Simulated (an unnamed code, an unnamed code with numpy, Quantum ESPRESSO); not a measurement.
# MgO: band edges in two programs, part 4 of 5

Aim: do two plane-wave programs agree on the gap, masses and deformation potentials of MgO?

Quantum ESPRESSO 7.5 and the unnamed code; DFT PBEsol, scalar-relativistic, plane waves, PseudoDojo norm-conserving pseudopotentials.

So far, electron density-of-states mass at 300 K (m_e): step 5 (transport from the interpolated bands, Quantum ESPRESSO) 0.353.

### Step 7. Zone-centre phonons and dielectric response, Quantum ESPRESSO (continued)

Normalised displacements of the dynamical-matrix file; no sum rule. The modes at Γ (shares of kinetic energy by element, %) (negative means imaginary):

```
mode  frequency (cm⁻¹)  symmetry  Mg %  O %
   1             -36.3    E_1u I    61   39
   2             -36.3    E_1u I    61   39
   3              49.0    A_2u I    60   40
   4             286.0    E_2g R    74   26
   5             286.0    E_2g R    74   26
   6             374.2    A_2u I    40   60
   7             410.1      B_1g    99    1
   8             490.6    E_1u I    39   61
   9             490.6    E_1u I    39   61
  10             499.3    E_2g R    26   74
  11             499.3    E_2g R    26   74
  12             533.1      B_1g     1   99
```

Displacements in mode 2 (-36.3 cm⁻¹), the largest set to 1:
```
Mg1 0.00 1.00 0.00
Mg2 0.00 1.00 0.00
O3  0.00 0.99 0.00
O4  0.00 0.99 0.00
```

Displacements in mode 4 (286.0 cm⁻¹), the largest set to 1:
```
Mg1  0.00 -1.00  0.00
Mg2  0.00  1.00  0.00
O3   0.00  0.73  0.00
O4   0.00 -0.73  0.00
```

The three lowest modes stand at up to 49 cm⁻¹ in size, where pure translations would give zero.

### Step 8. Modes, infrared intensities and the static constant, Quantum ESPRESSO

The dynamical matrix is diagonalised with the sum rule, and the modes' dipoles give the ionic part of the static constant.

dynmat.in reads:

```
&INPUT
  fildyn = 'g.dyn'
  asr    = 'simple'
  fileig = 'dynmat.eig'
  lperm  = .true.
/
```

On the command line:

```console
$ dynmat.x -in dynmat.in > dynmat.out
```

Numbers of over 12 decimals in the logs are rounded to 6 here.

The program printed:

```text
[banner, memory and clock lines left out]
Program DYNMAT v.7.5

     Reading Dynamical Matrix from file g.dyn
     ...Force constants read
     ...epsilon and Z* read
     A direction for q was not specified:TO-LO splitting will be absent

     Polarizability (A^3 units)
     multiply by 0.594793 for Clausius-Mossotti correction
         7.176859    0.000000    0.000000
         0.000000    7.176859   -0.000000
         0.000000    0.000000    7.262541

     IR activities are in (D/A)^2/amu units

# mode   [cm-1]    [THz]      IR
    1     -0.00   -0.0000    0.0000
    2      0.00    0.0000    0.0000
    3      0.00    0.0000    0.0000
    4    288.89    8.6608    0.0000
    5    288.89    8.6608    0.0000
    6    371.56   11.1392   19.4767
    7    406.14   12.1757    0.0000
    8    491.43   14.7327   15.1600
    9    491.43   14.7327   15.1600
   10    499.72   14.9811    0.0000
   11    499.72   14.9811    0.0000
   12    532.02   15.9496    0.0000

Electronic dielectric permittivity tensor (relative, adimensional)
         3.035674    0.000000    0.000000
         0.000000    3.035674   -0.000000
         0.000000    0.000000    3.059978

 ... with zone-center polar mode contributions
         6.057674    0.000000   -0.000000
         0.000000    6.057674   -0.000000
        -0.000000   -0.000000    9.851452

77 [cm-1]
 (  0.000000   0.000000    -0.000000   0.000000     0.703949   0.000000   )
 ( -0.000000   0.000000    -0.000000   0.000000    -0.703949   0.000000   )
 (  0.000000   0.000000    -0.000000   0.000000     0.066747   0.000000   )
 ( -0.000000   0.000000     0.000000   0.000000    -0.066747   0.000000   )
     freq (    8) =      14.732667 [THz] =     491.428876 [cm-1]
 ( -0.143990   0.000000    -0.361141   0.000000    -0.000000   0.000000   )
 ( -0.143990   0.000000    -0.361141   0.000000     0.000000   0.000000   )
 (  0.218743   0.000000     0.548631   0.000000    -0.000000   0.000000   )
 (  0.218743   0.000000     0.548631   0.000000     0.000000   0.000000   )
     freq (    9) =      14.732667 [THz] =     491.428876 [cm-1]
 (  0.361141   0.000000    -0.143990   0.000000    -0.000000   0.000000   )
 (  0.361141   0.000000    -0.143990   0.000000     0.000000   0.000000   )
 ( -0.548631   0.000000     0.218743   0.000000    -0.000000   0.000000   )
 ( -0.548631   0.000000     0.218743   0.000000     0.000000   0.000000   )
     freq (   10) =      14.981104 [THz] =     499.715833 [cm-1]
 (  0.306531   0.000000    -0.041899   0.000000    -0.000000   0.000000   )
 ( -0.306531   0.000000     0.041899   0.000000     0.000000   0.000000   )
 (  0.629975   0.000000    -0.086111   0.000000    -0.000000   0.000000   )
 ( -0.629975   0.000000     0.086111   0.000000    -0.000000   0.000000   )
     freq (   11) =      14.981104 [THz] =     499.715833 [cm-1]
 (  0.041899   0.000000     0.306531   0.000000     0.000000   0.000000   )
 ( -0.041899   0.000000    -0.306531   0.000000    -0.000000   0.000000   )
 (  0.086111   0.000000     0.629975   0.000000     0.000000   0.000000   )
 ( -0.086111   0.000000    -0.629975   0.000000    -0.000000   0.000000   )
     freq (   12) =      15.949583 [THz] =     532.020827 [cm-1]
 (  0.000000   0.000000     0.000000   0.000000     0.044048   0.000000   )
 ( -0.000000   0.000000    -0.000000   0.000000    -0.044048   0.000000   )
 (  0.000000   0.000000     0.000000   0.000000    -0.705733   0.000000   )
 ( -0.000000   0.000000    -0.000000   0.000000     0.705733   0.000000   )
 **************************************************************************
```

Unit eigenvectors of the mass-weighted matrix after the sum rule; no LO-TO term. The modes at Γ (shares of kinetic energy by element, %):

```
mode  frequency (cm⁻¹)  symmetry  Mg %  O %
   1               0.0    E_1u I    60   40
   2               0.0    E_1u I    60   40
   3               0.0    A_2u I    60   40
   4             288.9    E_2g R    74   26
   5             288.9    E_2g R    74   26
   6             371.6    A_2u I    40   60
   7             406.1      B_1g    99    1
   8             491.4    E_1u I    40   60
   9             491.4    E_1u I    40   60
  10             499.7    E_2g R    26   74
  11             499.7    E_2g R    26   74
  12             532.0      B_1g     1   99
```

Displacements in mode 5 (288.9 cm⁻¹), the largest set to 1:
```
Mg1 -0.04  1.00  0.00
Mg2  0.04 -1.00  0.00
O3   0.03 -0.74  0.00
O4  -0.03  0.74  0.00
```

Displacements in mode 7 (406.1 cm⁻¹), the largest set to 1:
```
Mg1  0.00  0.00  1.00
Mg2  0.00  0.00 -1.00
O3   0.00  0.00  0.09
O4   0.00  0.00 -0.09
```

Each mode apart, no LO-TO term. Lines of the infrared spectrum (strongest = 100):

```
position (cm⁻¹)  lines merged   label  IR intensity, relative
            289             2  E_2g R                     0.0
            372             1  A_2u I                      64
            406             1    B_1g                     0.0
            491             2  E_1u I                     100
            500             2  E_2g R                     0.0
            532             1    B_1g                     0.0
```

ε₀ (ions relaxed, fixed cell):

```
6.06 0.00 0.00
0.00 6.06 0.00
0.00 0.00 9.85
```

The highest mode in this list at Γ, 532.0 cm⁻¹, is mostly motion of O (99 % of the kinetic energy). The strongest infrared line lies at 491 cm⁻¹ (E_1u I), followed by 372 (A_2u I).

### Step 9. Bands over the whole zone, the unnamed code

This step: DFT PBEsol, scalar-relativistic, plane waves, PseudoDojo norm-conserving pseudopotentials (unnamed code).

input.yaml reads:

```yaml
crystal:
  lattice:
    - [3.492436128, 0.0, 0.0]
    - [-1.746218064, 3.024538408, 0.0]
    - [0.0, 0.0, 4.194192828]
  atoms:
    - { symbol: Mg, position: [0.6666666667, 0.3333333333, 0.75] }
    - { symbol: Mg, position: [0.3333333333, 0.6666666667, 0.25] }
    - { symbol: O, position: [0.6666666667, 0.3333333333, 0.25] }
    - { symbol: O, position: [0.3333333333, 0.6666666667, 0.75] }
kpoints:
  mp_grid: { grid: [9, 9, 6] }
  band_path:
    path:
      - [[0.0, 0.0, 0.0], [0.5, 0.0, 0.0], [0.33333333, 0.33333333, 0.0], [0.0, 0.0, 0.0], [0.0, 0.0, 0.5], [0.5, 0.0, 0.5], [0.33333333, 0.33333333, 0.5], [0.0, 0.0, 0.5]]
      - [[0.5, 0.0, 0.5], [0.5, 0.0, 0.0]]
      - [[0.33333333, 0.33333333, 0.5], [0.33333333, 0.33333333, 0.0]]
    npoints: 8
hamiltonian:
  xc: pbesol
  pseudopotentials: { kind: nc, accuracy: standard }
scf:
  occupations: { method: gaussian, width: 0.01 }
  n_extra_bands: 10
output:
  eigenvalues: true
  boltztrap: { nscf_kmesh: [18, 18, 14] }
basis:
  ecutwfc: 1142.88
checkpoint:
  read: start.run
  write: ck
  compress: false
  write_wavefunctions: false
  write_every: 100000
```

On the command line:

```console
$ dft run input.yaml --threads 4 --pin off --max-ram 9216MiB --backend cpu --events-out ev --progress --plain --runs-dir out
```

The program printed:

```text
Warning: checkpoint.read: basis.xc_grid differs: saved 2, current 1 (points along each axis for each point of the dense box; where the key is left out runs that use forces, runs that use the stress, dielectric runs by a finite field, finite-displacement phonons, runs of phonons.displacement_patterns under a GGA or a meta-GGA, phonons by method: dfpt, dielectric runs by the response, runs on support functions, runs on [...]
[...]
--- Band table (eV; the first three rows and the last of 48) ---
  k-point 0: bands = [... 12 lower, 4.2219, 5.1469, 5.1469, 5.9420, 9.2472, 15.2852, 17.9648, 18.3536, ... 6 higher]
  k-point 1: bands = [... 12 lower, 4.2794, 5.0806, 5.0806, 5.4304, 9.7968, 14.7712, 18.2592, 18.2592, ... 6 higher]
  k-point 2: bands = [... 12 lower, 4.4397, 4.4480, 4.9024, 4.9024, 10.9449, 13.6209, 18.2805, 18.2805, ... 6 higher]
  k-point 47: bands = [... 12 lower, 3.4604, 3.4604, 5.5687, 5.5687, 13.9417, 13.9417, 16.6527, 16.6527, ... 6 higher]
[key lines of the parts left out:]
SCF converged after 2 iterations
Free energy (F): -4131.091735 eV
Fermi energy:    7.594585 eV
```

The job ended after 12 s (4 threads; peak memory 0.86 GiB; 48 s of CPU time).

This step gave:

| Quantity | Value |
| --- | --- |
| free energy | -4131.0917 eV |
| energy per atom | -1032.7729 eV |
| direct gap on the ground-state mesh | 3.305 eV |

Electronic bands along the path, in eV, zero at the Fermi level of the run; v1 is the highest filled band, c1 the lowest empty one:

```
    point     v4     v3     v2     v1    c1    c2
        Γ  -3.37  -2.45  -2.45  -1.65  1.65  7.69
  halfway  -3.72  -3.27  -2.27  -2.13  3.61  8.36
        M  -3.98  -3.62  -2.95  -2.17  5.20  7.29
  halfway  -3.87  -3.64  -3.07  -2.37  5.35  7.60
        K  -3.84  -3.46  -3.46  -2.54  5.50  7.23
  halfway  -4.00  -3.19  -2.35  -2.27  4.04  8.35
        Γ  -3.37  -2.45  -2.45  -1.65  1.65  7.69
  halfway  -3.25  -2.64  -2.59  -2.59  2.74  6.65
        A  -2.93  -2.93  -2.93  -2.93  4.68  4.68
  halfway  -3.06  -3.06  -2.58  -2.58  5.16  5.16
        L  -3.18  -3.18  -2.46  -2.46  5.52  5.52
  halfway  -3.71  -3.71  -2.17  -2.17  5.90  5.90
        H  -4.13  -4.13  -2.03  -2.03  6.35  6.35
  halfway  -3.28  -3.28  -2.41  -2.41  5.33  5.33
        A  -2.93  -2.93  -2.93  -2.93  4.68  4.68
jump to L  -3.18  -3.18  -2.46  -2.46  5.52  5.52
  halfway  -3.76  -3.37  -2.50  -2.27  5.31  6.12
        M  -3.98  -3.62  -2.95  -2.17  5.20  7.29
jump to H  -4.13  -4.13  -2.03  -2.03  6.35  6.35
  halfway  -4.79  -3.08  -2.50  -2.50  5.74  6.99
        K  -3.84  -3.46  -3.46  -2.54  5.50  7.23
```

The electronic bands as a text plot (rows in eV, shown from -5.6 to 4.7 only):

```
    4.5 |                         +                   +
    4.0 |    +          +        +
    3.6 |   +
    3.2 |                +      +
    2.7 |  +                   +
    2.3 | +               +
    1.9 |+                 ++++
    1.5 |
    1.0 |
    0.6 |
    0.2 |
   -0.3 |
   -0.7 |
   -1.1 |
   -1.6 |*                 ***
   -2.0 | *** ***        **   *             *****          **
   -2.4 |******  ***************      ******     ***   ****  ** *
   -2.8 | *    ***    *  **    *******              *****  *   *
   -3.3 |*****    *******  ******     *****       **    *    ** *
   -3.7 | ************   **      *         **   **     ******
   -4.1 |  ** ****** *****        **         ***     **   **   **
   -4.6 |    *         **        *  **             **    *  *
   -5.0 | *** **      ** **    **     *           *    **    ***
   -5.4 |*      ******     ****        ***********     ******   *
         Γ      M   K        Γ    A      L   H       A|L  M|H   K
```

The path shows a direct gap of 3.31 eV (valence top at Γ, conduction bottom at Γ).

### Step 10. Effective masses, the unnamed code

input.yaml, the sections that differ from step 9:

```yaml
kpoints:
  mp_grid: { grid: [9, 9, 6] }
output:
  eigenvalues: true
  eigenstates:
    kpoints:
      - [0.0, 0.0, 0.0]
      - [0.004446708, -0.002223354, 0.0]
      - [0.0, 0.003850962, 0.0]
      - [0.0, 0.0, 0.005340212]
      - [0.003144297, 0.001150893, 0.0]
      - [0.003144297, -0.00429519, 0.0]
      - [0.003144297, -0.001572149, 0.0037761]
      - [0.003144297, -0.001572149, -0.0037761]
      [... 151 more points cut here ...]
# crystal, hamiltonian, scf, basis, checkpoint: as in step 9
```

The program printed:

```text
[...]
Crystal: 4 atoms, lattice volume = 44.303 Å³
Basis set: ecut = 1142.88 eV, 3899 PW (Γ)
Bands: 26, of which v1, the nominal top of the filled ones, is band 16 counted from 1 (15 counted from 0)
Symmetry: 24 space group operations
[...]
k-points: 48 of 486
[...]
--- Band table (eV; the first three rows and the last of 48) ---
  k-point 0: bands = [... 12 lower, 4.2219, 5.1469, 5.1469, 5.9420, 9.2472, 15.2852, 17.9648, 18.3536, ... 6 higher]
  k-point 1: bands = [... 12 lower, 4.2794, 5.0806, 5.0806, 5.4304, 9.7968, 14.7712, 18.2592, 18.2592, ... 6 higher]
  k-point 2: bands = [... 12 lower, 4.4397, 4.4480, 4.9024, 4.9024, 10.9449, 13.6209, 18.2805, 18.2805, ... 6 higher]
  k-point 47: bands = [... 12 lower, 3.4604, 3.4604, 5.5687, 5.5687, 13.9417, 13.9417, 16.6527, 16.6527, ... 6 higher]
[key lines of the parts left out:]
SCF converged after 2 iterations
Free energy (F): -4131.091735 eV
Fermi energy:    7.594585 eV
```

Elapsed: 6.8 s, on 4 threads; peak memory 0.6 GiB.

Principal masses from central differences at 0.008 and 0.03 1/Å; none where several bands meet, where no mass tensor could be fitted or where the gap at the point is too small for a parabola. Band extrema:

```
      band  point      k1      k2    k3  valleys in the zone  degeneracy  E - E_VBM (eV)  direct gap there (eV)  m1 (m_e)  m2 (m_e)  m3 (m_e)  DOS mass of one valley (m_e)  conductivity mass (m_e)  non-parabolicity (1/eV)
conduction      Γ       0       0     0                    1           1           3.305                  3.305     0.337     0.337     0.371                         0.348                    0.348                        -
   valence      Γ       0       0     0                    1           1               0                  3.305     0.393      2.03      2.04                          1.18                     0.85                        -
   valence      H  0.3333  0.3333  -0.5                    2           2         -0.3733                  8.373         -         -         -                             -                        -                        -
```

Cartesian directions of the cell. Directional masses, by row:

```
      band  point  branch from the edge  offset from the edge (eV)  m along 100 (m_e)  m along 010 (m_e)  m along 001 (m_e)  m along 110 (m_e)  m along 101 (m_e)  m along 011 (m_e)  m along 111 (m_e)
conduction      Γ                     1                          0              0.337              0.337              0.371              0.337              0.353              0.353              0.348
   valence      Γ                     1                          0               2.02               2.02              0.391               2.02               0.66               0.66              0.852
   valence      H                     1                          0               2.54               2.54               1.06               2.54               5.78               5.78               9.12
   valence      H                     2                          0               2.54               2.54               1.06               2.54              0.858              0.858              0.957
```

The refined gap is 3.305 eV, within a few meV of the value on the ground-state mesh.

### Step 11. Transport from the interpolated bands, the unnamed code

This step: DFT PBEsol, scalar-relativistic, plane waves, PseudoDojo norm-conserving pseudopotentials (unnamed code with numpy post-processing).

Numbers from this step:

| Item | Value |
| --- | --- |
| electron density-of-states mass at 300 K | 0.354 m_e, all valleys; rough where light |

Mean of the diagonal. Seebeck coefficient against n-type doping:

```
n-type doping (cm^-3)  300 K (μV/K)  600 K (μV/K)  900 K (μV/K)
               1.0e17          -556          -648          -702
               1.0e18          -359          -450          -504
               3.0e18          -268          -357          -410
               1.0e19          -174          -257          -309
               3.0e19          -102          -172          -220
               1.0e20         -50.3         -95.8          -133
               3.0e20         -25.8         -50.7         -74.7
               1.0e21         -12.7         -24.9             -
```

Mean of the diagonal. Table of Seebeck coefficient by p-type doping:

```
p-type doping (cm^-3)  300 K (μV/K)  600 K (μV/K)  900 K (μV/K)
               1.0e17           722           838           947
               1.0e18           524           639           749
               3.0e18           430           545           654
               1.0e19           328           442           551
               3.0e19           238           350           458
               1.0e20           151           254           360
               3.0e20          90.6           181           280
               1.0e21          53.9           135           214
```

Settings: bands on 18×18×14 points, 1883 star functions (5 a point), sums on 108×108×77; no shift of the gap.

The thermal density-of-states mass of electrons, 0.35 mₑ, agrees with 0.35 mₑ from the curvature and the valley count.

### Step 12. Deformation potentials, the unnamed code

Numbers from this step:

* modulus for uniform scaling (Voigt): 130.6 GPa
* conduction volume potential: -1.587 eV, from the deepest semicore band
* valence volume potential: 3.471 eV, from the deepest semicore band
* longitudinal constants: 182.8, 182.8, 258.6 GPa, along x, y and z of the run's Cartesian frame, ions relaxed
* bulk modulus: 130.3 GPa
* volume deformation potential of the gap: -5.058 eV, dE_gap/dlnV

(Part 4 of 5 ends here.)

[Launcher and loader lines and one remark on files are left out of these logs.]

[Logs are printed without paths, hosts, clocks, repeated set-up lines and the standing remarks that a program may print on its own settings, such as how far it seeks lower states.]

[Hosts, paths, dates, database ids (printed as entryN), source tags and the programs' standing remarks are cut or masked in the printed files.]
